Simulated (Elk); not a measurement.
# CdTe: what the settings do to the optical spectrum, part 2 of 2

Settings are changed, step by step, from a base run on CdTe. The cell comes from an older database entry, whose edges can differ from later determinations, mostly by under a per cent.

Elk 11.2.3 (patched build); DFT, LDA, all-electron APW+lo, Dirac cores, scalar-relativistic bands, independent-particle optical response without local fields.

So far. Step 9 (Functional TB-mBJ): ε∞ goes from 12.3 to 6.38, at 5.8 times the base run's time with the bands' step included (this step alone took 1.6 s, against 1.3 s). Step 10 (RPA with local fields, TB-mBJ): Against “functional TB-mBJ”: ε∞ goes from 6.38 to 5.56 and the main peak goes from 4.95 to 4.99 eV, at 6.5 times that run's time with the bands' step included (this step alone took 7.6 min, against 1.6 s).

The database entry behind the starting cell differs from later determinations by our own check (an axis about 1.1 % short against later determinations), so it need not match the best structure at ambient conditions.

### Step 11. Bootstrap kernel, TB-mBJ (continued)

The Im ε has structure finer than the step of the table below, so its rows give means over 0.5 eV, whole bins alone (the curve runs from 0.0400 to 16.0 eV). Peaks (eV: height): RPA with local fields, TB-mBJ 4.12: 6.47, 5.00: 10.7, 5.68: 9.08; bootstrap kernel, TB-mBJ 3.92: 8.20, 4.92: 11.9, 5.60: 8.82.

The runs together. The Im ε by photon energy; means over each step:

| photon energy (eV) | RPA with local fields, TB-mBJ | bootstrap kernel, TB-mBJ |
| --- | --- | --- |
| 0.5 | 0.0339 | 0.0440 |
| 1.0 | 0.0786 | 0.104 |
| 1.5 | 0.176 | 0.238 |
| 2.0 | 0.597 | 0.831 |
| 2.5 | 1.20 | 1.77 |
| 3.0 | 2.17 | 3.34 |
| 3.5 | 4.28 | 6.20 |
| 4.0 | 5.95 | 7.84 |
| 4.5 | 5.49 | 7.02 |
| 5.0 | 9.05 | 9.92 |
| 5.5 | 7.58 | 7.56 |
| 6.0 | 6.19 | 5.50 |
| 6.5 | 5.04 | 4.71 |
| 7.0 | 5.00 | 4.55 |
| 7.5 | 3.60 | 3.19 |
| 8.0 | 3.25 | 2.93 |
| 8.5 | 2.41 | 2.19 |
| 9.0 | 1.82 | 1.66 |
| 9.5 | 1.60 | 1.50 |
| 10.0 | 1.54 | 1.44 |
| 10.5 | 1.13 | 1.06 |
| 11.0 | 0.918 | 0.877 |
| 11.5 | 0.959 | 0.928 |
| 12.0 | 0.923 | 0.900 |
| 12.5 | 0.852 | 0.829 |
| 13.0 | 0.790 | 0.760 |
| 13.5 | 0.733 | 0.707 |
| 14.0 | 0.617 | 0.599 |
| 14.5 | 0.704 | 0.691 |
| 15.0 | 0.674 | 0.654 |
| 15.5 | 0.498 | 0.484 |

Against “RPA with local fields, TB-mBJ”: ε∞ goes from 5.56 to 6.18 and the main peak goes from 4.99 to 4.91 eV, at about the same cost with the bands' step included (this step alone took 7.6 min, against 7.6 min).

### Step 12. Ground state with TB-mBJ and spin-orbit coupling

This step: DFT, mBJ, all-electron APW+lo, Dirac cores, scalar-relativistic bands with second-variational spin-orbit coupling, ground state (Elk 11.2.3 (patched build)).

elk.in

```
tasks
  1
  120

xctype
  100 208 12

metagga
  .true.

nempty
  12

lorbcnd
  .true.

rgkmax
  7.0

spinorb
  .true.

cmagz
  .true.

swidth
  0.0018375

maxscl
  100

epsengy
  1e-05

sppath
  './'

avec
  0.000000000000 6.056572229426 6.056572229426
  6.056572229426 0.000000000000 6.056572229426
  6.056572229426 6.056572229426 0.000000000000

atoms
  2
  'Te.in'
  1
  0.750000000000 0.750000000000 0.750000000000   0.000 0.000 0.000
  'Cd.in'
  1
  0.000000000000 0.000000000000 0.000000000000   0.000 0.000 0.000

ngridk
  9 9 9
```

Command:

```console
> OMP_NUM_THREADS=4 elk
```

It took 5.8 min on 4 threads of Arm Neoverse V1, shared host; peak memory 0.68 GiB.

Numbers from this step:

* Fermi energy: 4.809 eV
* DOS at the Fermi level: 4.48e-9 states/eV/cell
* gap on the k-mesh: 1.768 eV
* direct gap on the mesh: 1.768 eV
* total moment: -4.03e-20 μB

With TB-mBJ and spin-orbit coupling the gap on the mesh is 1.77 eV, against 0.60 eV in the first ground state.

### Step 13. Spin-orbit coupling, TB-mBJ

Spin-orbit coupling splits p, d and f bands, most on heavy atoms, and doubles the states to solve for.

This step: DFT, mBJ, all-electron APW+lo, Dirac cores, scalar-relativistic bands with second-variational spin-orbit coupling, independent-particle optical response without local fields (Elk 11.2.3 (patched build)).

Edit elk.in of step 12 so:

```diff
@@ -1,4 +1,6 @@
 tasks
-  1
-  120
+  121
+
+optcomp
+  1 1
 
@@ -26,9 +28,7 @@
 swidth
-  0.0018375
+  0.0055124
 
-maxscl
-  100
-
-epsengy
-  1e-05
+wplot
+  400 100 0
+  0.0 0.58799
```

Command:

```console
> OMP_NUM_THREADS=4 elk
```

The job ended after 4.7 s (4 threads; peak memory 0.06 GiB; 19 s of CPU time).

Numbers from this step:

| Property | Result |
| --- | --- |
| electronic dielectric constant ε∞, mean over x, y and z (by symmetry where fewer were run) | 6.454 |
| main peak of Im epsilon, first axis | 4.919 eV |

TB-mBJ gaps from this build of Elk lie 0.1 to 0.25 eV off published all-electron values in test cases.

The Im ε has structure finer than the step of the table below, so its rows give means over 0.5 eV, whole bins alone (the curve runs from 0 to 16.0 eV). Peaks (eV: height): functional TB-mBJ 4.96: 13.9, 5.60: 11.7; spin-orbit coupling, TB-mBJ 3.92: 7.38, 4.92: 13.1.

The runs together. Im ε against photon energy; means over each step:

| photon energy (eV) | functional TB-mBJ | spin-orbit coupling, TB-mBJ |
| --- | --- | --- |
| 0.5 | 0.0394 | 0.0431 |
| 1.0 | 0.0905 | 0.104 |
| 1.5 | 0.196 | 0.333 |
| 2.0 | 0.629 | 0.599 |
| 2.5 | 1.29 | 1.42 |
| 3.0 | 2.42 | 3.04 |
| 3.5 | 4.86 | 4.71 |
| 4.0 | 6.97 | 6.51 |
| 4.5 | 6.99 | 7.84 |
| 5.0 | 11.9 | 11.4 |
| 5.5 | 10.0 | 9.71 |
| 6.0 | 7.78 | 8.00 |
| 6.5 | 7.07 | 6.45 |
| 7.0 | 6.09 | 5.92 |
| 7.5 | 3.87 | 4.19 |
| 8.0 | 3.20 | 3.24 |
| 8.5 | 2.42 | 2.38 |
| 9.0 | 1.75 | 1.78 |
| 9.5 | 1.68 | 1.73 |
| 10.0 | 1.37 | 1.32 |
| 10.5 | 0.965 | 1.00 |
| 11.0 | 0.889 | 0.910 |
| 11.5 | 0.954 | 0.969 |
| 12.0 | 0.864 | 0.856 |
| 12.5 | 0.739 | 0.712 |
| 13.0 | 0.604 | 0.657 |
| 13.5 | 0.629 | 0.611 |
| 14.0 | 0.616 | 0.617 |
| 14.5 | 0.719 | 0.700 |
| 15.0 | 0.532 | 0.535 |
| 15.5 | 0.419 | 0.428 |

Against “functional TB-mBJ”: ε∞ goes from 6.38 to 6.45 and the main peak goes from 4.95 to 4.92 eV, at 4.2 times that run's time with the bands' step included (this step alone took 4.7 s, against 1.6 s).

### Step 14. Runs side by side

Times include the step that made the bands; memory is that of the last step alone.

Times are for 4 threads of Arm Neoverse V1, shared host. Results by setting:

| no. | run | electronic dielectric constant ε∞, mean over x, y and z (by symmetry where fewer were run) | time | memory (GiB) |
| --- | --- | --- | --- | --- |
| 1 | independent particles | 12.28 | 14 s | 0.04 |
| 2 | RPA with local fields | 11.29 | 4.9 min | 0.14 |
| 3 | bootstrap kernel | 12.06 | 4.8 min | 0.15 |
| 4 | functional PBE | 9.742 | 19 s | 0.04 |
| 5 | functional TB-mBJ | 6.381 | 83 s | 0.07 |
| 6 | RPA with local fields, TB-mBJ | 5.564 | 8.9 min | 0.15 |
| 7 | bootstrap kernel, TB-mBJ | 6.180 | 9 min | 0.15 |
| 8 | spin-orbit coupling, TB-mBJ | 6.454 | 5.8 min | 0.06 |

### Step 15. Results

```json
{
  "electronic dielectric constant ε∞, mean over x, y and z (by symmetry where fewer were run) (independent particles)": "12.3"
}
```

In words: ε∞ moves most in “RPA with local fields, TB-mBJ” (-55 %), “bootstrap kernel, TB-mBJ, local fields included” (-50 %) and “functional TB-mBJ” (-48 %). On the mesh the gap is 0.60 eV and the least direct gap 0.60 eV. With PBE the gap on the mesh is 0.85 eV, against 0.60 eV in the first ground state. With TB-mBJ the gap on the mesh is 2.03 eV, against 0.60 eV in the first ground state. With TB-mBJ and spin-orbit coupling the gap on the mesh is 1.77 eV, against 0.60 eV in the first ground state. Across the runs of step 14 the electronic dielectric constant ε∞, mean over x, y and z (by symmetry where fewer were run) runs from 5.56 (RPA with local fields, TB-mBJ) to 12.3 (independent particles), while the wall time spans a factor of 38. In the base spectrum excitons and phonon-assisted transitions are missing, and so are local fields; LDA gaps are as a rule too small, which pulls the onset down and ε∞ up. Long-range and bootstrap kernels model the attraction of electron and hole only roughly. Spin-orbit coupling is left out of the base run although heavy atoms are present. In the base run the sum runs over mesh points 0.19 Å⁻¹ apart with no interpolation, so peaks are partly noise of the mesh; over so small a direct gap single mesh points weigh heavily, so ε∞, n and their changes from run to run can be far off.

[Machine, clock and banner lines and Python warnings are left out of the logs.]

[Logs are printed without paths, hosts, clocks, repeated set-up lines and the standing remarks that a program may print on its own settings, such as how far it seeks lower states.]

[Hosts, paths, dates, database ids (printed as entryN), source tags and the programs' standing remarks are cut or masked in the printed files.]
